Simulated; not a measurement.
**Si_Ga (+1) in a 72-atom cell of GaN (P6_3mc)**

How does the lattice of GaN (P6_3mc) respond to Si_Ga at charge +1, and which states lie at the filling edge? The model is a cell of 72 host atoms with 1 Ga taken out and 1 Si put in.

Program: an electronic-structure code. Level of theory: plane-wave PAW DFT, r2SCAN; relaxation and single points of a defect supercell at fixed charge in a uniform background. Results are calculated unless marked as measured.

## Step 1: Starting point

The cell holds 72 atoms: 35 Ga, 36 N and 1 Si. Its edges and angles: a = 9.550 Å, b = 9.550 Å, c = 10.368 Å, α = 90.0°, β = 90.0°, γ = 120.0°. It derives from GaN (space group P6_3mc). Nearest the centre at fractional (0.444, 0.556, 0.500): Si34 at 0.00 Å, N11 at 1.95 Å, N43 at 1.95 Å, N35 at 1.95 Å, N40 at 1.95 Å, Ga9 at 3.18 Å, Ga13 at 3.18 Å, Ga41 at 3.18 Å. The cell carries charge +1.

As a file:

```xyz
72
Lattice="9.5498 0.0000 0.0000 -4.7749 8.2704 0.0000 0.0000 0.0000 10.3677" Properties=species:S:1:pos:R:3 pbc="T T T"
Ga    1.5916    0.9189    2.5873
Ga    0.0000    1.8379    5.1792
N     1.5916    0.9189    4.5405
N     0.0000    1.8379    1.9486
Ga    1.5916    0.9189    7.7711
Ga    0.0000    1.8379   10.3630
N     1.5916    0.9189    9.7243
N     0.0000    1.8379    7.1324
Ga    0.0000    3.6757    2.5873
Ga   -1.5916    4.5947    5.1792
N     0.0000    3.6757    4.5405
N    -1.5916    4.5947    1.9486
Ga    0.0000    3.6757    7.7711
Ga   -1.5916    4.5947   10.3630
N     0.0000    3.6757    9.7243
N    -1.5916    4.5947    7.1324
Ga   -1.5916    6.4325    2.5873
Ga   -3.1833    7.3515    5.1792
N    -1.5916    6.4325    4.5405
N    -3.1833    7.3515    1.9486
Ga   -1.5916    6.4325    7.7711
Ga   -3.1833    7.3515   10.3630
N    -1.5916    6.4325    9.7243
N    -3.1833    7.3515    7.1324
Ga    4.7749    0.9189    2.5873
Ga    3.1833    1.8379    5.1792
N     4.7749    0.9189    4.5405
N     3.1833    1.8379    1.9486
Ga    4.7749    0.9189    7.7711
Ga    3.1833    1.8379   10.3630
N     4.7749    0.9189    9.7243
N     3.1833    1.8379    7.1324
Ga    3.1833    3.6757    2.5873
Si    1.5916    4.5947    5.1792
N     3.1833    3.6757    4.5405
N     1.5916    4.5947    1.9486
Ga    3.1833    3.6757    7.7711
Ga    1.5916    4.5947   10.3630
N     3.1833    3.6757    9.7243
N     1.5916    4.5947    7.1324
Ga    1.5916    6.4325    2.5873
Ga    0.0000    7.3515    5.1792
N     1.5916    6.4325    4.5405
N     0.0000    7.3515    1.9486
Ga    1.5916    6.4325    7.7711
Ga    0.0000    7.3515   10.3630
N     1.5916    6.4325    9.7243
N     0.0000    7.3515    7.1324
Ga    7.9582    0.9189    2.5873
Ga    6.3665    1.8379    5.1792
N     7.9582    0.9189    4.5405
N     6.3665    1.8379    1.9486
Ga    7.9582    0.9189    7.7711
Ga    6.3665    1.8379   10.3630
N     7.9582    0.9189    9.7243
N     6.3665    1.8379    7.1324
Ga    6.3665    3.6757    2.5873
Ga    4.7749    4.5947    5.1792
N     6.3665    3.6757    4.5405
N     4.7749    4.5947    1.9486
Ga    6.3665    3.6757    7.7711
Ga    4.7749    4.5947   10.3630
N     6.3665    3.6757    9.7243
N     4.7749    4.5947    7.1324
Ga    4.7749    6.4325    2.5873
Ga    3.1833    7.3515    5.1792
N     4.7749    6.4325    4.5405
N     3.1833    7.3515    1.9486
Ga    4.7749    6.4325    7.7711
Ga    3.1833    7.3515   10.3630
N     4.7749    6.4325    9.7243
N     3.1833    7.3515    7.1324
```

Known beforehand: the electronic dielectric constant, (5.83, 5.83, 6.02), and the static one, (10.10, 10.10, 11.19), computed on the host (DFPT, PBEsol, on the r2SCAN cell), and a cell off the functional's own equilibrium shifts the ionic part.

The cell's shortest repeat is 9.5 Å.

## Step 2: Geometry, r2SCAN

Each atom starts 0.05 Å or so off its site in a random direction: a symmetric start keeps its symmetry, and would miss off-centre moves and Jahn–Teller distortions. Forces are taken at one point at (¼, ¼, ¼). The cell holds 1 electron fewer than the neutral one, with a uniform background that keeps it neutral on the whole.

File qp1.relax/input.yaml:

```yaml
crystal:
  lattice:
    - [9.54981763, 0.0, 0.0]
    - [-4.77490882, 8.27038467, 0.0]
    - [0.0, 0.0, 10.36766323]
  atoms:
    - { symbol: Ga, position: [0.22222222, 0.11111111, 0.24955312] }
    - { symbol: Ga, position: [0.11111111, 0.22222222, 0.49955312] }
    - { symbol: "N", position: [0.22222222, 0.11111111, 0.43794688] }
    - { symbol: "N", position: [0.11111111, 0.22222222, 0.18794688] }
    - { symbol: Ga, position: [0.22222222, 0.11111111, 0.74955312] }
    - { symbol: Ga, position: [0.11111111, 0.22222222, 0.99955312] }
    - { symbol: "N", position: [0.22222222, 0.11111111, 0.93794688] }
    - { symbol: "N", position: [0.11111111, 0.22222222, 0.68794688] }
    - { symbol: Ga, position: [0.22222222, 0.44444444, 0.24955312] }
    - { symbol: Ga, position: [0.11111111, 0.55555556, 0.49955312] }
    - { symbol: "N", position: [0.22222222, 0.44444444, 0.43794688] }
    - { symbol: "N", position: [0.11111111, 0.55555556, 0.18794688] }
    - { symbol: Ga, position: [0.22222222, 0.44444444, 0.74955312] }
    - { symbol: Ga, position: [0.11111111, 0.55555556, 0.99955312] }
    - { symbol: "N", position: [0.22222222, 0.44444444, 0.93794688] }
    - { symbol: "N", position: [0.11111111, 0.55555556, 0.68794688] }
    - { symbol: Ga, position: [0.22222222, 0.77777778, 0.24955312] }
    - { symbol: Ga, position: [0.11111111, 0.88888889, 0.49955312] }
    - { symbol: "N", position: [0.22222222, 0.77777778, 0.43794688] }
    - { symbol: "N", position: [0.11111111, 0.88888889, 0.18794688] }
    - { symbol: Ga, position: [0.22222222, 0.77777778, 0.74955312] }
    - { symbol: Ga, position: [0.11111111, 0.88888889, 0.99955312] }
    - { symbol: "N", position: [0.22222222, 0.77777778, 0.93794688] }
    - { symbol: "N", position: [0.11111111, 0.88888889, 0.68794688] }
    - { symbol: Ga, position: [0.55555556, 0.11111111, 0.24955312] }
    - { symbol: Ga, position: [0.44444444, 0.22222222, 0.49955312] }
    - { symbol: "N", position: [0.55555556, 0.11111111, 0.43794688] }
    - { symbol: "N", position: [0.44444444, 0.22222222, 0.18794688] }
    - { symbol: Ga, position: [0.55555556, 0.11111111, 0.74955312] }
    - { symbol: Ga, position: [0.44444444, 0.22222222, 0.99955312] }
    - { symbol: "N", position: [0.55555556, 0.11111111, 0.93794688] }
    - { symbol: "N", position: [0.44444444, 0.22222222, 0.68794688] }
    - { symbol: Ga, position: [0.55555556, 0.44444444, 0.24955312] }
    - { symbol: Si, position: [0.44444444, 0.55555556, 0.49955312] }
    - { symbol: "N", position: [0.55555556, 0.44444444, 0.43794688] }
    - { symbol: "N", position: [0.44444444, 0.55555556, 0.18794688] }
    - { symbol: Ga, position: [0.55555556, 0.44444444, 0.74955312] }
    - { symbol: Ga, position: [0.44444444, 0.55555556, 0.99955312] }
    - { symbol: "N", position: [0.55555556, 0.44444444, 0.93794688] }
    - { symbol: "N", position: [0.44444444, 0.55555556, 0.68794688] }
    - { symbol: Ga, position: [0.55555556, 0.77777778, 0.24955312] }
    - { symbol: Ga, position: [0.44444444, 0.88888889, 0.49955312] }
    - { symbol: "N", position: [0.55555556, 0.77777778, 0.43794688] }
    - { symbol: "N", position: [0.44444444, 0.88888889, 0.18794688] }
    - { symbol: Ga, position: [0.55555556, 0.77777778, 0.74955312] }
    - { symbol: Ga, position: [0.44444444, 0.88888889, 0.99955312] }
    - { symbol: "N", position: [0.55555556, 0.77777778, 0.93794688] }
    - { symbol: "N", position: [0.44444444, 0.88888889, 0.68794688] }
    - { symbol: Ga, position: [0.88888889, 0.11111111, 0.24955312] }
    - { symbol: Ga, position: [0.77777778, 0.22222222, 0.49955312] }
    - { symbol: "N", position: [0.88888889, 0.11111111, 0.43794688] }
    - { symbol: "N", position: [0.77777778, 0.22222222, 0.18794688] }
    - { symbol: Ga, position: [0.88888889, 0.11111111, 0.74955312] }
    - { symbol: Ga, position: [0.77777778, 0.22222222, 0.99955312] }
    - { symbol: "N", position: [0.88888889, 0.11111111, 0.93794688] }
    - { symbol: "N", position: [0.77777778, 0.22222222, 0.68794688] }
    - { symbol: Ga, position: [0.88888889, 0.44444444, 0.24955312] }
    - { symbol: Ga, position: [0.77777778, 0.55555556, 0.49955312] }
    - { symbol: "N", position: [0.88888889, 0.44444444, 0.43794688] }
    - { symbol: "N", position: [0.77777778, 0.55555556, 0.18794688] }
    - { symbol: Ga, position: [0.88888889, 0.44444444, 0.74955312] }
    - { symbol: Ga, position: [0.77777778, 0.55555556, 0.99955312] }
    - { symbol: "N", position: [0.88888889, 0.44444444, 0.93794688] }
    - { symbol: "N", position: [0.77777778, 0.55555556, 0.68794688] }
    - { symbol: Ga, position: [0.88888889, 0.77777778, 0.24955312] }
    - { symbol: Ga, position: [0.77777778, 0.88888889, 0.49955312] }
    - { symbol: "N", position: [0.88888889, 0.77777778, 0.43794688] }
    - { symbol: "N", position: [0.77777778, 0.88888889, 0.18794688] }
    - { symbol: Ga, position: [0.88888889, 0.77777778, 0.74955312] }
    - { symbol: Ga, position: [0.77777778, 0.88888889, 0.99955312] }
    - { symbol: "N", position: [0.88888889, 0.77777778, 0.93794688] }
    - { symbol: "N", position: [0.77777778, 0.88888889, 0.68794688] }
  host:
    repeats: [3, 3, 2]
    atoms:
      - { symbol: Ga, position: [0.66666667, 0.33333333, 0.49910624] }
      - { symbol: Ga, position: [0.33333333, 0.66666667, 0.99910624] }
      - { symbol: "N", position: [0.66666667, 0.33333333, 0.87589376] }
      - { symbol: "N", position: [0.33333333, 0.66666667, 0.37589376] }
total_charge: 1
basis:
  ecutwfc: 500
  xc_grid: 2
hamiltonian:
  xc: r2scan
  pseudopotentials: { kind: paw, paw: { folder: soft_1 } }
kpoints:
  mp_grid: { grid: [1, 1, 1], shift: [0.25, 0.25, 0.25] }
scf:
  occupations: { method: fixed }
  max_iter: 80
output:
  forces: true
  charged_corrections:
    epsilon: [5.83, 5.83, 6.02]
    static_epsilon: [10.1, 10.1, 11.19]
    defect_position: [0.444444, 0.555556, 0.499553]
relax:
  f_tol: 0.02
  max_steps: 80
  random_displacement: { amplitude: 0.05, seed: 8878 }
checkpoint:
  write: "../qp1.relax.run"
  compress: false
  write_wavefunctions: true
  write_every: 100000
```

Launch:

```console
> dft run input.yaml --threads 4 --pin off --max-ram 15073MiB --backend cpu --events-out ev --progress --plain --runs-dir out
```

Numbers of over 12 decimals in the logs are rounded to 6 here.

The log of the run:

```text
[... repeated set-up lines and file paths are left out, and long positions are rounded to six places ...]
Engine: dft, aarch64-unknown-linux-gnu
Pseudopotentials: kind: paw
Pseudopotential: Ga, paw, valence charge 13, recommended cutoff 500 eV (meta_gga), soft_1/Ga.paw
Pseudopotential: N, paw, valence charge 5, recommended cutoff 500 eV (meta_gga), soft_1/N.paw
Pseudopotential: Si, paw, valence charge 4, recommended cutoff 500 eV (meta_gga), soft_1/Si.paw
Functional definition: r2SCAN
  parameter k0 = 0.174
  parameter k1 = 0.065
  parameter a1 = 4.9479
  exchange = r2scan_x(k0 = k0, k1 = k1, a1 = a1)
  correlation = r2scan_c
Crystal: 72 atoms, lattice volume = 818.845 Å³
Basis set: ecut = 500 eV, 20899 PW (Γ), exchange–correlation on 144×144×160 points (8 copies of the dense FFT grid, shifted against one another)
Bands: 391, of which v1, the nominal top of the filled ones, is band 319 counted from 1 (318 counted from 0)
Symmetry: 1 space group operations
k-points: 1
Non-local potential: Ga, projectors of the file, l = 0: 2, l = 1: 2, l = 2: 3, l = 3: 1
Non-local potential: N, projectors of the file, l = 0: 2, l = 1: 2, l = 2: 1
Non-local potential: Si, projectors of the file, l = 0: 2, l = 1: 2, l = 2: 1
PAW form: soft (Blöchl's): semilocal exchange-correlation on the pseudo side does not see the compensation charge
PAW frozen core: Ga, regenerated for the run's functional (the file was generated under x = pbe(κ = 0.804, μ = 0.219515), c = pbe(β = 0.066725))
PAW frozen core: N, regenerated for the run's functional (the file was generated under x = pbe(κ = 0.804, μ = 0.219515), c = pbe(β = 0.066725))
PAW frozen core: Si, regenerated for the run's functional (the file was generated under x = pbe(κ = 0.804, μ = 0.219515), c = pbe(β = 0.066725))
PAW one-centre angular grid: Ga, 590 points (default); XC on 160 Gauss nodes
PAW one-centre angular grid: N, 302 points (default); XC on 160 Gauss nodes
PAW one-centre angular grid: Si, 302 points (default); XC on 160 Gauss nodes
Initial density: superposition of atomic densities (chi_scale 0.1, normalization cell, long waves kept (reshape's long-wave potential 0.10 eV rms))
Initial wavefunctions: pseudopotential atomic-orbital guess
Functional: x = r2scan, c = r2scan; τ floored in thin density (d = 2e-4 eV/Å³)
SCF iter   1: F=—  HF=-147230.545891 eV  |F-HF|=—  |Δ(HF+E_count)|=         —  Δρ=1.21e-1  dr2=9.71e1  dr2_τ=1.02e1  ethr=3.10e-3  ⟨swp⟩=4.0  Hψ=1034  notcnv=0  defer=68
preconditioner: auto → Resta (q_TF=auto, 2.617 Å⁻¹)  ε∞=4.3  [insulator: Δε(μ)=4.505 eV  Ē_g=17.981 eV  n_scr=236 (ndim 8)  ℏωp=32.8 eV  f_vac=0.000  ε∞_Penn≈4.3]
SCF iter   2: F=—  HF=-147209.155517 eV  |F-HF|=—  |Δ(HF+E_count)|=    2.14e1  Δρ=5.29e-2  dr2=1.36e1  dr2_τ=1.37e0  ethr=3.10e-3  ⟨swp⟩=3.0  Hψ=754  notcnv=0  defer=69
SCF iter   3: F=—  HF=-147209.883546 eV  |F-HF|=—  |Δ(HF+E_count)|=   7.28e-1  Δρ=1.82e-2  dr2=2.13e0  dr2_τ=1.44e-1  ethr=2.13e-3  ⟨swp⟩=2.0  Hψ=432  notcnv=0  defer=68
SCF iter   4: F=—  HF=-147209.744306 eV  |F-HF|=—  |Δ(HF+E_count)|=   1.39e-1  Δρ=4.06e-3  dr2=8.79e-2  dr2_τ=4.47e-3  ethr=3.34e-4  ⟨swp⟩=4.0  Hψ=647  notcnv=0  defer=70
SCF iter   5: F=—  HF=-147209.797832 eV  |F-HF|=—  |Δ(HF+E_count)|=   5.35e-2  Δρ=1.72e-3  dr2=2.44e-2  dr2_τ=2.88e-3  ethr=1.38e-5  ⟨swp⟩=3.0  Hψ=749  notcnv=0  defer=70
SCF iter   6: F=—  HF=-147209.789392 eV  |F-HF|=—  |Δ(HF+E_count)|=   8.44e-3  Δρ=3.60e-4  dr2=1.26e-3  dr2_τ=4.57e-5  ethr=3.82e-6  ⟨swp⟩=3.0  Hψ=646  notcnv=0  defer=70
SCF iter   7: F=—  HF=-147209.790253 eV  |F-HF|=—  |Δ(HF+E_count)|=   8.61e-4  Δρ=1.39e-4  dr2=1.40e-4  dr2_τ=1.32e-5  ethr=1.97e-7  ⟨swp⟩=2.0  Hψ=641  notcnv=0  defer=70
SCF iter   8: F=—  HF=-147209.790260 eV  |F-HF|=—  |Δ(HF+E_count)|=   6.85e-6  Δρ=6.22e-5  dr2=3.06e-5  dr2_τ=2.23e-6  ethr=2.19e-8  ⟨swp⟩=2.0  Hψ=643  notcnv=0  defer=70
SCF iter   9: F=-147209.790261 eV  HF=-147209.790263 eV  |F-HF|=1.92e-6  |Δ(HF+E_count)|=   3.53e-6  Δρ=1.96e-5  dr2=3.41e-6  dr2_τ=2.55e-7  ethr=1.57e-9  ⟨swp⟩=4.0  Hψ=1203  notcnv=0
SCF 1 converged in 9 iterations: F = -147209.790261 eV  dr2 = 3.41e-6
  greatest PAW one-centre occupation: 0.994 electrons in one spin orbital (limit 2), on the Ga atom at site 36 (counted from 0), in its partial waves of l = 2
relax step   1: F+E_penalty+E_count = -147209.79026130 eV  Δ(F+E_penalty+E_count) = +0.000e0 eV  max|allowed force component| = 3.262e0 eV/Å  Δτ_max = 0.0000 Å  (9 SCF iters, dr2 threshold 1.00e-5 eV, accepted)
[... the SCF cycles and remarks between the steps are left out from here to the last step ...]
relax step   2: F+E_penalty+E_count = -147211.98241386 eV  Δ(F+E_penalty+E_count) = -2.192e0 eV  max|allowed force component| = 2.060e0 eV/Å  Δτ_max = 0.0993 Å  (6 SCF iters, dr2 threshold 1.00e-4 eV, accepted)
relax step   3: F+E_penalty+E_count = -147212.77423830 eV  Δ(F+E_penalty+E_count) = -7.918e-1 eV  max|allowed force component| = 1.811e-1 eV/Å  Δτ_max = 0.0965 Å  (6 SCF iters, dr2 threshold 1.00e-4 eV, accepted)
relax step   4: F+E_penalty+E_count = -147212.78293680 eV  Δ(F+E_penalty+E_count) = -8.698e-3 eV  max|allowed force component| = 9.350e-2 eV/Å  Δτ_max = 0.0215 Å  (7 SCF iters, dr2 threshold 2.05e-6 eV, accepted)
relax step   5: F+E_penalty+E_count = -147212.78606194 eV  Δ(F+E_penalty+E_count) = -3.125e-3 eV  max|allowed force component| = 1.203e-2 eV/Å  Δτ_max = 0.0075 Å  (6 SCF iters, dr2 threshold 5.46e-7 eV, accepted)
iter 1 solved again at ethr=7.45e-11 eV; its pass at ethr=3.10e-3 eV (dr2=4.75e-7 eV) is discarded
SCF iter   1: F=—  HF=-147212.786062 eV  |F-HF|=—  |Δ(HF+E_count)|=         —  Δρ=8.04e-6  dr2=4.76e-7  dr2_τ=2.07e-8  ethr=7.45e-11  ⟨swp⟩=1.0  Hψ=986  notcnv=0  defer=66
SCF iter   2: F=—  HF=-147212.786062 eV  |F-HF|=—  |Δ(HF+E_count)|=   1.36e-7  Δρ=3.63e-6  dr2=1.13e-7  dr2_τ=6.50e-9  ethr=7.45e-11  ⟨swp⟩=2.0  Hψ=644  notcnv=0  defer=66
SCF iter   3: F=-147212.786062 eV  HF=-147212.786062 eV  |F-HF|=1.46e-10  |Δ(HF+E_count)|=   4.92e-9  Δρ=2.23e-6  dr2=4.64e-8  dr2_τ=6.68e-10  ethr=1.57e-11  ⟨swp⟩=3.0  Hψ=1033  notcnv=0
SCF 6 converged in 3 iterations: F = -147212.786062 eV  dr2 = 4.64e-8
relax step   6: F+E_penalty+E_count = -147212.78606222 eV  Δ(F+E_penalty+E_count) = -2.802e-7 eV  max|allowed force component| = 1.201e-2 eV/Å  Δτ_max = 0.0000 Å  (3 SCF iters, accepted)
NSCF: frozen V_eff on 1 k-points
the band table was solved once a step of the walk had ended and its energy, with any forces and stress, was formed, with the checks that follow a solve (1492 applications of the Hamiltonian). They found nothing against the state; [...]
iter 1 solved again at ethr=7.27e-12 eV; its pass at ethr=3.10e-3 eV (dr2=4.64e-8 eV) is discarded
SCF iter   1: F=—  HF=-147212.786062 eV  |F-HF|=—  |Δ(HF+E_count)|=         —  Δρ=2.23e-6  dr2=4.63e-8  dr2_τ=6.68e-10  ethr=7.27e-12  ⟨swp⟩=1.0  Hψ=1086  notcnv=0
SCF iter   2: F=-147212.786062 eV  HF=-147212.786062 eV  |F-HF|=8.15e-10  |Δ(HF+E_count)|=   3.61e-9  Δρ=1.46e-6  dr2=2.08e-8  dr2_τ=2.87e-10  ethr=7.26e-12  ⟨swp⟩=3.0  Hψ=715  notcnv=0
SCF 7 converged in 2 iterations: F = -147212.786062 eV  dr2 = 2.08e-8
NSCF: frozen V_eff on 1 k-points
the band table was solved once a step of the walk had ended and its energy, with any forces and stress, was formed, with the checks that follow a solve (1108 applications of the Hamiltonian). They found nothing against the state; [...]
SCF converged after 2 iterations
Free energy (F): -147212.786062 eV
Harris-Foulkes:  -147212.786062 eV  (|F-HF|=8.15e-10)
Internal energy: -147212.786062 eV  (E = F + TS)
E sigma→0 (E₀):  -147212.786062 eV
Fermi energy:    9.082211 eV
--- Per-component energies (eV) ---
  E_band       = -544.833345
  E_kinetic    = 8569.863597
  E_local      = -50392.155573  (includes V_loc(G=0)·N_el)
  E_nonlocal   = -1803.322011
  E_hartree    = 31838.433726
  E_xc         = -4156.084551
  E_vxc        = -5020.216713  (∫ρ·V_xc dr)
  E_paw        = -75598.322521  (= ΣΔE_a)
  E_vpaw       = -15849.073657  (= ΣTr[D̂ρ^β])
  E_aug_tail   = 0.000824  (compensation charges beyond the density's cutoff)
  E_vtau       = 273.202870  (kinetic-family band-sum trace: ∫τ·v_τ [+ j·A + Jᵃ·Aᵃ] dr)
  E_ewald      = -55647.201500
  E_core_change = -23.998053  (= ΣΔE_core)
  E_smearing   = -0.000000  (= −TS)
  E_closure    = 0.000000  (closes the sum)
  E_deformation_potential = 18.031614  (in the stress; not in F)
  Σ components = -147212.786062   (vs F -147212.786062, Δ=0.00e0)
--- Forces (eV/Å), atoms counted from 1 ---
  atom   1  Ga    -0.00216344     0.00232334    -0.00131225
  atom   2  Ga    -0.00050287     0.00622138    -0.00470371
  [... 6 atoms left out ...]
  atom   9  Ga     0.00104288    -0.00316744    -0.00171793
  [... 1 atom left out ...]
  atom  11  N     -0.00701015    -0.00472002    -0.00263408
  [... 1 atom left out ...]
  atom  13  Ga     0.00417966     0.00423135    -0.00347740
  [... 19 atoms left out ...]
  atom  33  Ga    -0.00402474    -0.00176014     0.00348335
  atom  34  Si    -0.00567446     0.00168807     0.00846905
  atom  35  N      0.00715540    -0.00285930    -0.01007485
  [... 4 atoms left out ...]
  atom  40  N     -0.00055176    -0.00243115     0.00517354
  atom  41  Ga    -0.00073324    -0.00074281    -0.00465695
  [... 1 atom left out ...]
  atom  43  N      0.00344828     0.00949350     0.00283853
  [... 1 atom left out ...]
  atom  45  Ga    -0.00098928    -0.00176228    -0.00325965
  [... 27 atoms left out ...]
  max |Σ_I F_I| component: 3.80e-3 eV/Å
--- Charged-cell corrections in eV (Makov–Payne, q = +1.000 e, ε = [10.100, 10.100, 11.190]) ---
  F (periodic)     = -147212.786062  (uncorrected; the corrections below are reported, never added to it)
  E_corr1          = +0.209877  (monopole, q²α_M/2ε̄L, of the cell on which ε is isotropic)
  F Makov-Payne    = -147212.576185  (F + E_corr1; no measured alignment; for a localised charge, not one spread in a band: unchecked)
  no potential alignment in this run, which stands beside a crystal: run the host's input off dft write-host-input, and read the two finished runs by dft place-levels (neither reads a slab, a wire or a sheet, whose cell leaves a vacuum)
--- Band table (eV) ---
  k-point 0: bands = ["-7.5686", "-7.0613", "-6.9210", "-6.8885", [... 383 left out ...] "18.4285", "18.5409", "18.6799", "18.7763"]
--- Relaxed structure (6 steps of the walk, 6 accepted, 0 SCFs on fresh bases) ---
  F+E_penalty+E_count = -147212.78606222 eV   max|allowed force component| = 1.201e-2 eV/Å
  atoms:
    - { symbol: Ga, position: [0.221459, 0.110161, 0.248770] }
    - { symbol: Ga, position: [0.111221, 0.220998, 0.500115] }
    [... 6 atoms left out ...]
    - { symbol: Ga, position: [0.223859, 0.444905, 0.248821] }
    [... 1 atom left out ...]
    - { symbol: N, position: [0.239446, 0.453455, 0.442561] }
    [... 1 atom left out ...]
    - { symbol: Ga, position: [0.220487, 0.443127, 0.747052] }
    [... 19 atoms left out ...]
    - { symbol: Ga, position: [0.553859, 0.444810, 0.248786] }
    - { symbol: Si, position: [0.443638, 0.555053, 0.499396] }
    - { symbol: N, position: [0.545734, 0.452849, 0.442675] }
    [... 4 atoms left out ...]
    - { symbol: N, position: [0.443841, 0.554865, 0.672051] }
    - { symbol: Ga, position: [0.553772, 0.774795, 0.248847] }
    [... 1 atom left out ...]
    - { symbol: N, position: [0.545210, 0.759212, 0.442565] }
    [... 1 atom left out ...]
    - { symbol: Ga, position: [0.555544, 0.778143, 0.747066] }
    [... 27 atoms left out ...]
```

The job ended after 2.6 min (4 threads of Arm Neoverse V2, shared host; peak memory 2.8 GiB; 9.9 min of CPU time).

(Part 1 of 2 ends here.)

[Logs are printed without paths, hosts, clocks, repeated set-up lines and the standing remarks that a program may print on its own settings, such as how far it seeks lower states.]

[Hosts, paths, dates, database ids (printed as entryN), source tags and the programs' standing remarks are cut or masked in the printed files.]

[A defect's name tells the site on which it was built; relaxed atoms can leave that site.]

[For some hosts the program warned that the k-mesh of the response run may be too coarse for force constants and the static dielectric constant; such warnings are not shown here.]
